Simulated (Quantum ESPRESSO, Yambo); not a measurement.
# Diamond (Fd-3m, 2 atoms a cell): one start, several treatments of the self-energy, part 2 of 2

Aim: compare treatments of exchange, screening and correlation for the gap of Diamond (Fd-3m, 2 atoms a cell).

Quantum ESPRESSO 7.5 and Yambo 5.3.0; PBE and many-body steps on it, plane waves. Known limits of the many-body steps: not at the basis limit.

So far. Step 2 (Empty states on the mesh, 8×8×8 mesh, 76 bands): On this mesh the gap is 4.190 eV. Step 4 (G0W0, Godby-Needs plasmon pole): The gap on the mesh goes from 4.19 eV to 5.39 eV, a correction of +1.20 eV.

## (5) One-shot COHSEX

This step: one-shot COHSEX on PBE, plane waves, norm-conserving pseudopotentials.

The input, gw4.in:

```
HF_and_locXC
gw0
dyson
cohsex
em1s
rim_cut
RandQpts= 1000000
RandGvec= 1 RL
EXXRLvcs= 74 Ry
VXCRLvcs= 296 Ry
Chimod= "HARTREE"
% BndsRnXs
 1 | 33 |
%
NGsBlkXs= 10.5 Ry
% LongDrXs
 1 | 1 | 1 |
%
% GbndRnge
 1 | 33 |
%
DysSolver= "n"
ExtendOut
% QPkrange
 1 | 1 | 3 | 6 |
 18 | 18 | 3 | 6 |
%
```

Run with:

```sh
> OMP_NUM_THREADS=1 mpirun -n 4 yambo -F gw4.in -J gw4 -C gw4 > gw4.log
```

What it wrote:

```text
 Yambo, version 5.3.0

 [02] CORE Variables Setup
 =========================

  [... cell, symmetries and grids as in the set-up ...]

  [02.05] Energies & Occupations
  ==============================

  [X] === General ===
  [X] Electronic Temperature                        :  0.000000  0.000000 [eV K]
  [X] Bosonic    Temperature                        :  0.000000  0.000000 [eV K]
  [X] Finite Temperature mode                       : no
  [X] El. density                                   :  0.70524E+24 [cm-3]
  [X] Fermi Level                                   :  13.35851 [eV]

  [X] === Gaps and Widths ===
  [X] Conduction Band Min                           :  4.190041 [eV]
  [X] Valence Band Max                              :  0.000000 [eV]
  [X] Filled Bands                                  :   4
  [X] Empty Bands                                   :    5   76
  [X] Direct Gap                                    :  5.625541 [eV]
  [X] Direct Gap localized at k                     :  1
  [X] Indirect Gap                                  :  4.190041 [eV]
  [X] Indirect Gap between kpts                     :   1  18
  [X] Last valence band width                       :  8.331933 [eV]
  [X] 1st conduction band width                     :  6.494492 [eV]

 [03] Transferred momenta grid and indexing
 ==========================================

 IBZ Q-points                                      :  29
 BZ  Q-points                                      :   512

 K/Q-points units:
 rlu = crystal or reduced units; cc = cartesian coordinates; iku = interal k-units

 Q [ 1]         [rlu]:  0.000000  0.000000  0.000000
 Q [ 2]         [rlu]: -0.21107E-16 -0.21107E-16  0.12500
 Q [ 3]         [rlu]:  0.24465E-17  0.24465E-17  0.25000
[...]
[xc] Functional : Perdew, Burke & Ernzerhof(X)+Perdew, Burke & Ernzerhof(C)
 [xc] LIBXC used to calculate xc functional
  PP Number of Atomic Species                      :  1
  NLCC RL compoments                               :   6615
  PP Number of Atomic Species                      :  1
  NLCC RL compoments                               :   6615

 [xc] E_xc :  -3.558532 [Ha]
      E_xc :  -7.117063 [Ry]

  Local XC kind (lXC) : Perdew, Burke & Ernzerhof(X)+Perdew, Burke & Ernzerhof(C)
  Non-Local XC kind (nlXC) : Hartree-Fock

  Corrections @ K [1] :  [eV]
 <3|nlXC|3> = -19.19680 -0.96837E-17 <3|lXC|3> = -16.96249  0.94408E-16
 <4|nlXC|4> = -19.19680  0.12451E-16 <4|lXC|4> = -16.96249  0.000000
 <5|nlXC|5> = -9.589921 -0.60631E-17 <5|lXC|5> = -15.64309  0.56645E-15
[...]
Corrections @ K [18] :  [eV]
[...]
<5|nlXC|5> = -8.709005  0.24042E-17 <5|lXC|5> = -14.09411 -0.18882E-15
 <6|nlXC|6> = -7.330674  0.32757E-17 <6|lXC|6> = -13.23823  0.18882E-15

 [08] Dyson equation: Newton solver
 ==================================

 [Newton] Sc step       :  0.100000 [eV]
 [Newton] Sc steps      :  1

  [08.01] G0W0 (COHSEX)
  =====================

  [  GW  ] Bands range     :   1   6

  QP @ state[ 1 ] K range:  1  1
  QP @ state[ 1 ] b range:   3   6
  QP @ state[ 2 ] K range:  18  18
  QP @ state[ 2 ] b range:   3   6

   Sc Empty Bands                                   : no
   Sc bands terminator                              : no
   Sx RL components                                 :   893

   QP @ state[ 1 ] K range                          :  1  1
   QP @ state[ 1 ] b range                          :   3   6
   QP @ state[ 2 ] K range                          :  18  18
   QP @ state[ 2 ] b range                          :   3   6
   GF WF`s kind                                     : Perdew, Burke & Ernzerhof(X)+Perdew, Burke & Ernzerhof(C)
   Xs energies kind                                 : Perdew, Burke & Ernzerhof(X)+Perdew, Burke & Ernzerhof(C)
   Xs WF`s kind                                     : Perdew, Burke & Ernzerhof(X)+Perdew, Burke & Ernzerhof(C)

 [11] Game Over & Game summary
```

This step gave:

| Item | Value |
| --- | --- |
| quasiparticle gap on the points computed | 6.280 eV |
| starting gap on the mesh | 4.190 eV |
| k of the valence top | 0, 0, 0 |
| k of the conduction bottom | 0, 0.375, 0.375 |
| least direct quasiparticle gap on the computed points | 7.997 eV |
| Z at the valence top | 1 |
| Z at the conduction bottom | 1 |

Against G0W0 in Yambo (8×8×8 mesh, 33 bands, screening to 142.9 eV, Godby-Needs plasmon pole), the gap moves by +0.887 eV.

## (6) One-shot Hartree-Fock

This step: one-shot Hartree-Fock on PBE, plane waves, norm-conserving pseudopotentials.

The input, gw5.in:

```
HF_and_locXC
rim_cut
RandQpts= 1000000
RandGvec= 1 RL
EXXRLvcs= 74 Ry
VXCRLvcs= 296 Ry
% QPkrange
 1 | 1 | 3 | 6 |
 18 | 18 | 3 | 6 |
%
```

Run with:

```sh
> OMP_NUM_THREADS=1 mpirun -n 4 yambo -F gw5.in -J gw5 -C gw5 > gw5.log
```

What it wrote:

```text
 Yambo, version 5.3.0

 [02] CORE Variables Setup
 =========================

  [... cell, symmetries and grids as in the set-up ...]

  [02.05] Energies & Occupations
  ==============================

  [X] === General ===
  [X] Electronic Temperature                        :  0.000000  0.000000 [eV K]
  [X] Bosonic    Temperature                        :  0.000000  0.000000 [eV K]
  [X] Finite Temperature mode                       : no
  [X] El. density                                   :  0.70524E+24 [cm-3]
[...]
[xc] E_xc :  -3.558532 [Ha]
      E_xc :  -7.117063 [Ry]

  Local XC kind (lXC) : Perdew, Burke & Ernzerhof(X)+Perdew, Burke & Ernzerhof(C)
  Non-Local XC kind (nlXC) : Hartree-Fock

  Corrections @ K [1] :  [eV]
 <3|nlXC|3> = -19.19680 -0.96837E-17 <3|lXC|3> = -16.96249  0.94408E-16
 <4|nlXC|4> = -19.19680  0.12451E-16 <4|lXC|4> = -16.96249  0.000000
 <5|nlXC|5> = -9.589921 -0.60631E-17 <5|lXC|5> = -15.64309  0.56645E-15
[...]
Corrections @ K [18] :  [eV]
[...]
<5|nlXC|5> = -8.709005  0.24042E-17 <5|lXC|5> = -14.09411 -0.18882E-15
 <6|nlXC|6> = -7.330674  0.32757E-17 <6|lXC|6> = -13.23823  0.18882E-15

 [08] Game Over & Game summary
```

This step gave:

| Quantity | Value |
| --- | --- |
| quasiparticle gap on the mesh | 11.81 eV |
| starting gap on the mesh | 4.190 eV |
| k of the valence top | 0, 0, 0 |
| k of the conduction bottom | 0, 0.375, 0.375 |
| least direct quasiparticle gap on the computed points | 13.91 eV |

Against G0W0 in Yambo (8×8×8 mesh, 33 bands, screening to 142.9 eV, Godby-Needs plasmon pole), the gap moves by +6.417 eV.

## (7) Side by side

```
                           run   mesh  bands  screening cutoff (eV)  DFT gap (eV)  gap on the mesh (eV)  direct (eV)
G0W0, Godby-Needs plasmon pole  8×8×8     33                  142.9         4.190                 5.393        7.358
               one-shot COHSEX  8×8×8     33                  142.9         4.190                 6.280        7.997
         one-shot Hartree-Fock  8×8×8      -                      -         4.190                11.809       13.913
```

## (8) Summary of results

| Quantity | Value |
| --- | --- |
| G0W0, Godby-Needs plasmon pole | 5.393 eV |
| one-shot COHSEX | 6.280 eV |
| one-shot Hartree-Fock | 11.809 eV |
| known limits | not at the basis limit |

One-shot COHSEX: +0.887 eV against G0W0, Godby-Needs plasmon pole. One-shot Hartree-Fock: +6.417 eV against G0W0, Godby-Needs plasmon pole. Bare exchange alone opens the gap to 11.81 eV; against G0W0, correlation takes back 6.42 eV. Static COHSEX lies above G0W0: it lacks the factor Z and overstates the Coulomb hole of the filled states. Against experiment, by G0W0, Godby-Needs plasmon pole: the gap of 5.39 eV lies −0.08 eV from the measured 5.47 eV (kind not stated, quoted 2024); the gap of 5.39 eV lies −0.11 eV from the measured 5.5 eV (kind not stated, quoted 2019). These are gaps on the mesh, at modest bands and cutoff. The calculation has static nuclei and no excitons; a measured gap holds zero-point and thermal motion, which mostly lowers it. Bands and cutoff are finite, so the gap is not at the basis limit. The miss can reach some tenths of an eV and take either sign; the mesh is an error of its own.

[Paths, hosts, dates, memory and timing lines, banners, echoed tables and standing remarks are left out of the program output.]

[Logs are printed without paths, hosts, clocks, repeated set-up lines and the standing remarks that a program may print on its own settings, such as how far it seeks lower states.]

[Runs of the session that timed out or met a known fault of the program may be left out.]

[Hosts, paths, dates, database ids (printed as entryN), source tags and the programs' standing remarks are cut or masked in the printed files.]
